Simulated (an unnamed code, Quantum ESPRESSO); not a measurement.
## Lattice dynamics of AgI (Fm-3m) in two programs

How does AgI (Fm-3m) vibrate, and is this structure a minimum?

Program: Quantum ESPRESSO 7.5. Level of theory: DFT LDA, scalar-relativistic, plane waves, PseudoDojo norm-conserving pseudopotentials. Results are calculated unless marked as measured.

**1. Set-up**

The structure is cubic, space group Fm-3m (No. 225). The conventional cell has a = 6.169 Å, b = 6.169 Å, c = 6.169 Å, α = 90.00°, β = 90.00°, γ = 90.00°. Nearest to Ag lie 6 I at 3.08 Å. I has 6 Ag at 3.08 Å nearest. Farther neighbours and most contacts between anions are not listed.

**2. A first look**

A cheap run with smearing and empty bands tells whether the crystal has a gap, which decides between fixed occupations and smearing later on.

probe.in

```
 &control
    calculation='scf',
    prefix='x',
    outdir='./tmp',
    pseudo_dir='./pseudo',
    tprnfor=.true.,
    tstress=.true.,
    verbosity='high',
 /
 &system
    ibrav=0,
    nat=2,
    ntyp=2,
    ecutwfc=86.0,
    occupations='smearing',
    smearing='gaussian',
    degauss=0.01,
 /
 &electrons
    conv_thr=1.0d-07,
    mixing_beta=0.7,
    electron_maxstep=100,
 /
ATOMIC_SPECIES
 Ag    107.8682  Ag.upf
 I     126.9045  I.upf
CELL_PARAMETERS angstrom
    -3.084500000    0.000000000    3.084500000
     0.000000000    3.084500000    3.084500000
    -3.084500000    3.084500000    0.000000000
ATOMIC_POSITIONS crystal
 Ag     0.000000000   0.000000000   0.000000000
 I      0.500000000   0.500000000   0.500000000
K_POINTS automatic
 6 6 6 0 0 0
```

On the command line:

```console
> OMP_NUM_THREADS=1 mpirun -n 4 pw.x -nk 4 -in probe.in > probe.out
```

What it wrote:

```text
[banners, grids, parts of the stress and lines that vanish by symmetry left out]
Program PWSCF v.7.5
     Message from routine setup:
     using ibrav=0 with symmetry is DISCOURAGED, use correct ibrav instead
[...]
kinetic-energy cutoff     =      86.0000  Ry
     charge density cutoff     =     344.0000  Ry
     scf convergence threshold =      1.0E-07
[...]
Exchange-correlation= SLA  PW   NOGX NOGC
                           (   1   4   0   0   0   0   0)
[...]
48 Sym. Ops., with inversion, found
[...]
(     0          1          0      )
                  (     0          0          1      )
[...]
(  0.0000000  1.0000000  0.0000000 )
                  ( -0.0000000 -0.0000000  1.0000000 )
[...]
(     1          0         -1      )
                  (     0          0         -1      )
[...]
( -0.0000000 -1.0000000 -0.0000000 )
[...]
(     0          1         -1      )
                  (     0          1          0      )
[...]
( -1.0000000  0.0000000  0.0000000 )
                  (  0.0000000  1.0000000 -0.0000000 )
[...]
number of k points=    16  Gaussian smearing, width (Ry)=  0.0100
[...]
End of self-consistent calculation
[...]
the Fermi energy is     7.4006 ev
!    total energy              =    -336.00921662 Ry
[...]
convergence has been achieved in   7 iterations
[...]
atom    1 type  1   force =     0.00000000   -0.00000000    0.00000000
     atom    2 type  2   force =     0.00000000   -0.00000000    0.00000000
[...]
Total force =     0.000000     Total SCF correction =     0.000000
[...]
total   stress  (Ry/bohr**3)                   (kbar)     P=      -51.42
[...]
XML data file, charge density, pseudopotentials, collected wavefunctions

   JOB DONE.
```

It took 6.2 s on 4 MPI ranks of Arm Neoverse V2, shared host.

This step gave:

```
volume per atom   : 29.35 Å³
pressure          : -5.142 GPa
gap on the k-mesh : 0.5123 eV
```

A gap of 0.51 eV opens on this mesh, so the crystal is taken as an insulator; the start stands at -5.1 GPa.

**3. Relaxing the cell and atoms**

Frequencies change by per cents with a per cent of volume, so the structure is first brought to rest at this level of theory.

relax.in

```
 &control
    calculation='vc-relax',
    prefix='x',
    outdir='./tmp',
    pseudo_dir='./pseudo',
    tprnfor=.true.,
    tstress=.true.,
    forc_conv_thr=2.0d-05,
    etot_conv_thr=1.0d-07,
    nstep=40,
 /
 &system
    ibrav=0,
    nat=2,
    ntyp=2,
    ecutwfc=86.0,
    occupations='fixed',
    nbnd=15,
 /
 &electrons
    conv_thr=1.0d-11,
    mixing_beta=0.7,
    electron_maxstep=100,
 /
 &ions
 /
 &cell
    press_conv_thr=0.1,
 /
ATOMIC_SPECIES
 Ag    107.8682  Ag.upf
 I     126.9045  I.upf
CELL_PARAMETERS angstrom
    -3.084500000    0.000000000    3.084500000
     0.000000000    3.084500000    3.084500000
    -3.084500000    3.084500000    0.000000000
ATOMIC_POSITIONS crystal
 Ag     0.000000000   0.000000000   0.000000000
 I      0.500000000   0.500000000   0.500000000
K_POINTS automatic
 8 8 8 0 0 0
```

On the command line:

```console
> OMP_NUM_THREADS=1 mpirun -n 4 pw.x -nk 4 -in relax.in > relax.out
```

What it wrote:

```text
[banners, grids, parts of the stress and lines that vanish by symmetry left out]
[banner, memory and clock lines left out]
Program PWSCF v.7.5

[...]
kinetic-energy cutoff     =      86.0000  Ry
     charge density cutoff     =     344.0000  Ry
     scf convergence threshold =      1.0E-11
[...]
energy convergence thresh.=      1.0E-07
     force convergence thresh. =      2.0E-05
     press convergence thresh. =      1.0E-01
     Exchange-correlation= SLA  PW   NOGX NOGC
                           (   1   4   0   0   0   0   0)
[...]
48 Sym. Ops., with inversion, found
[...]
number of k points=    29
[...]
End of self-consistent calculation
[...]
highest occupied, lowest unoccupied level (ev):     7.1252    7.6394
!    total energy              =    -336.00942828 Ry
[...]
convergence has been achieved in   9 iterations
[...]
atom    1 type  1   force =    -0.00000000   -0.00000000   -0.00000000
     atom    2 type  2   force =     0.00000000    0.00000000    0.00000000
     Total force =     0.000000     Total SCF correction =     0.000000
[...]
total   stress  (Ry/bohr**3)                   (kbar)     P=      -51.56
[...]
number of bfgs steps    =   0
[...]
CELL_PARAMETERS (angstrom)
[...]
ATOMIC_POSITIONS (crystal)
Ag               0.0000000000       -0.0000000000        0.0000000000
I                0.5000000000        0.5000000000        0.5000000000
[...]
New effective cutoffs (rho, wfc):  350.05   87.53
[...]
End of self-consistent calculation
[...]
highest occupied, lowest unoccupied level (ev):     7.5443    7.9911
!    total energy              =    -336.01279522 Ry
[...]
convergence has been achieved in   6 iterations
[...]
atom    1 type  1   force =     0.00000000    0.00000000    0.00000000
     atom    2 type  2   force =    -0.00000000   -0.00000000   -0.00000000
     Total force =     0.000000     Total SCF correction =     0.000000
[...]
total   stress  (Ry/bohr**3)                   (kbar)     P=      -44.16
[...]
number of bfgs steps    =   1
[...]
WARNING: bfgs curvature condition failed, Theta= 0.951
[...]
CELL_PARAMETERS (angstrom)
[...]
ATOMIC_POSITIONS (crystal)
Ag              -0.0000000000        0.0000000000       -0.0000000000
I                0.5000000000        0.5000000000        0.5000000000
[...]
New effective cutoffs (rho, wfc):  359.52   89.89
[...]
End of self-consistent calculation
[...]
highest occupied, lowest unoccupied level (ev):     8.2037    8.5440
!    total energy              =    -336.01666408 Ry
[...]
convergence has been achieved in  10 iterations
[...]
atom    1 type  1   force =     0.00000000    0.00000000   -0.00000000
     atom    2 type  2   force =    -0.00000000   -0.00000000    0.00000000
     Total force =     0.000000     Total SCF correction =     0.000000
[...]
total   stress  (Ry/bohr**3)                   (kbar)     P=      -30.34
[...]
number of bfgs steps    =   2
[...]
CELL_PARAMETERS (angstrom)
[...]
ATOMIC_POSITIONS (crystal)
[...]
New effective cutoffs (rho, wfc):  374.47   93.63
[...]
End of self-consistent calculation
[...]
Total force =     0.000000     Total SCF correction =     0.000000
[...]
total   stress  (Ry/bohr**3)                   (kbar)     P=       -1.96
[...]
number of bfgs steps    =   3
[...]
CELL_PARAMETERS (angstrom)
[...]
ATOMIC_POSITIONS (crystal)
[...]
New effective cutoffs (rho, wfc):  375.49   93.89
[...]
End of self-consistent calculation
[...]
highest occupied, lowest unoccupied level (ev):     9.3404    9.4973
!    total energy              =    -336.01922591 Ry
[...]
convergence has been achieved in   6 iterations
[...]
atom    1 type  1   force =     0.00000000    0.00000000    0.00000000
     atom    2 type  2   force =    -0.00000000   -0.00000000   -0.00000000
     Total force =     0.000000     Total SCF correction =     0.000000
[...]
total   stress  (Ry/bohr**3)                   (kbar)     P=        0.30
[...]
number of bfgs steps    =   4
[...]
CELL_PARAMETERS (angstrom)
[...]
ATOMIC_POSITIONS (crystal)
[...]
New effective cutoffs (rho, wfc):  375.35   93.85
[...]
End of self-consistent calculation
[...]
highest occupied, lowest unoccupied level (ev):     9.3307    9.4891
!    total energy              =    -336.01922610 Ry
[...]
convergence has been achieved in   5 iterations
[...]
atom    1 type  1   force =    -0.00000000   -0.00000000   -0.00000000
     atom    2 type  2   force =     0.00000000    0.00000000    0.00000000
     Total force =     0.000000     Total SCF correction =     0.000000
[...]
total   stress  (Ry/bohr**3)                   (kbar)     P=       -0.00
[...]
number of bfgs steps    =   5
[...]
small trust_radius: resetting bfgs history
[...]
CELL_PARAMETERS (angstrom)
[...]
ATOMIC_POSITIONS (crystal)
[...]
New effective cutoffs (rho, wfc):  375.35   93.85
[...]
End of self-consistent calculation
[...]
highest occupied, lowest unoccupied level (ev):     9.3307    9.4891
!    total energy              =    -336.01922610 Ry
[...]
convergence has been achieved in   1 iterations
[...]
atom    1 type  1   force =    -0.00000000   -0.00000000    0.00000000
     atom    2 type  2   force =     0.00000000    0.00000000   -0.00000000
     Total force =     0.000000     Total SCF correction =     0.000000
[...]
total   stress  (Ry/bohr**3)                   (kbar)     P=       -0.00
[...]
bfgs converged in   7 scf cycles and   6 bfgs steps
[...]
End of BFGS Geometry Optimization
     Final enthalpy           =    -336.0192261022 Ry
     File ./tmp/x.bfgs deleted, as requested
[...]
CELL_PARAMETERS (angstrom)
[...]
ATOMIC_POSITIONS (crystal)
Ag              -0.0000000000        0.0000000000       -0.0000000000
I                0.5000000000        0.5000000000        0.5000000000
[...]
Final scf calculation at the relaxed structure.
[...]
kinetic-energy cutoff     =      86.0000  Ry
     charge density cutoff     =     344.0000  Ry
     scf convergence threshold =      1.0E-13
[...]
press convergence thresh. =      1.0E-01
     Exchange-correlation= SLA  PW   NOGX NOGC
                           (   1   4   0   0   0   0   0)
[...]
48 Sym. Ops., with inversion, found
[...]
number of k points=    29
[...]
End of self-consistent calculation
[...]
highest occupied, lowest unoccupied level (ev):     9.3308    9.4892
!    total energy              =    -336.01920074 Ry
[...]
convergence has been achieved in  12 iterations
[...]
atom    1 type  1   force =     0.00000000    0.00000000    0.00000000
     atom    2 type  2   force =     0.00000000   -0.00000000    0.00000000
     Total force =     0.000000     Total SCF correction =     0.000000
[...]
total   stress  (Ry/bohr**3)                   (kbar)     P=       -0.13
[...]
XML data file, charge density, pseudopotentials, collected wavefunctions
```

Run time: 73 s. Hardware: 4 MPI ranks; 4.9 min of CPU time.

Relaxation path:

```tsv
step	energy less that of the first step (eV)	largest force (eV/Å)	pressure (GPa)	volume (Å³)
1	0.0000	0.0000	-5.16	58.69
2	-0.0458	0.0000	-4.42	57.16
3	-0.0984	0.0000	-3.03	54.92
4	-0.1332	0.0000	-0.20	51.66
5	-0.1333	0.0000	0.03	51.45
6	-0.1333	0.0000	0.00	51.48
7	-0.1333	0.0000	0.00	51.48
8	-0.1330	0.0000	-0.01	51.48
```

```tsv
conventional cell, symmetrised	before	after	change
a (Å)	6.169	5.905	-4.3 %
b (Å)	6.169	5.905	-4.3 %
c (Å)	6.169	5.905	-4.3 %
volume (Å³/atom)	29.35	25.74	-12.3 %
```

Final coordinates:

```xyz
2
Lattice="-2.9526 0.0000 2.9526 0.0000 2.9526 2.9526 -2.9526 2.9526 0.0000" Properties=species:S:1:pos:R:3 pbc="T T T"
Ag    0.0000    0.0000    0.0000
I    -2.9526    2.9526    2.9526
```

The last row of the table of steps is pw.x's closing run on a basis chosen anew for the final cell, so its energy can jump.

Numbers from this step:

```
volume per atom   : 25.74 Å³
pressure          : -0.01300 GPa
gap on the k-mesh : 0.1584 eV
```

The volume changes by -12.3 % from the cell with which this run began.

**4. Self-consistent run for the response**

The response is built on this ground state, so it is converged far tighter than an energy would need. With a gap, occupations are fixed, which also allows the response to an electric field.

scf.in

```
 &control
    calculation='scf',
    prefix='x',
    outdir='./tmp',
    pseudo_dir='./pseudo',
    tprnfor=.true.,
    tstress=.true.,
 /
 &system
    ibrav=0,
    nat=2,
    ntyp=2,
    ecutwfc=86.0,
    occupations='fixed',
    nbnd=15,
 /
 &electrons
    conv_thr=1.0d-12,
    mixing_beta=0.7,
    electron_maxstep=100,
 /
ATOMIC_SPECIES
 Ag    107.8682  Ag.upf
 I     126.9045  I.upf
CELL_PARAMETERS angstrom
    -2.952623489    0.000000000    2.952623489
     0.000000000    2.952623489    2.952623489
    -2.952623489    2.952623489    0.000000000
ATOMIC_POSITIONS crystal
 Ag     0.000000000   0.000000000   0.000000000
 I      0.500000000   0.500000000   0.500000000
K_POINTS automatic
 8 8 8 0 0 0
```

On the command line:

```console
> OMP_NUM_THREADS=1 mpirun -n 4 pw.x -nk 4 -in scf.in > scf.out
```

What it wrote:

```text
[banners, grids, parts of the stress and lines that vanish by symmetry left out]
[banner, memory and clock lines left out]
Program PWSCF v.7.5

[...]
kinetic-energy cutoff     =      86.0000  Ry
     charge density cutoff     =     344.0000  Ry
     scf convergence threshold =      1.0E-12
[...]
Exchange-correlation= SLA  PW   NOGX NOGC
                           (   1   4   0   0   0   0   0)
[...]
48 Sym. Ops., with inversion, found
[...]
number of k points=    29
[...]
End of self-consistent calculation
[...]
highest occupied, lowest unoccupied level (ev):     9.3308    9.4892
!    total energy              =    -336.01920074 Ry
[...]
convergence has been achieved in  11 iterations
[...]
atom    1 type  1   force =     0.00000000    0.00000000   -0.00000000
     atom    2 type  2   force =     0.00000000   -0.00000000   -0.00000000
     Total force =     0.000000     Total SCF correction =     0.000000
[...]
total   stress  (Ry/bohr**3)                   (kbar)     P=       -0.13
[...]
XML data file, charge density, pseudopotentials, collected wavefunctions
```

Wall time 11 s (4 MPI ranks); 45 s of CPU time.

The cell stands at -0.013 GPa, close enough for phonons.

(Part 1 of 4 ends here.)

[Host names and launcher messages were left out of these logs when they were recorded.]

[Logs are printed without paths, hosts, clocks, repeated set-up lines and the standing remarks that a program may print on its own settings, such as how far it seeks lower states.]

[Hosts, paths, dates, database ids (printed as entryN), source tags and the programs' standing remarks are cut or masked in the printed files.]
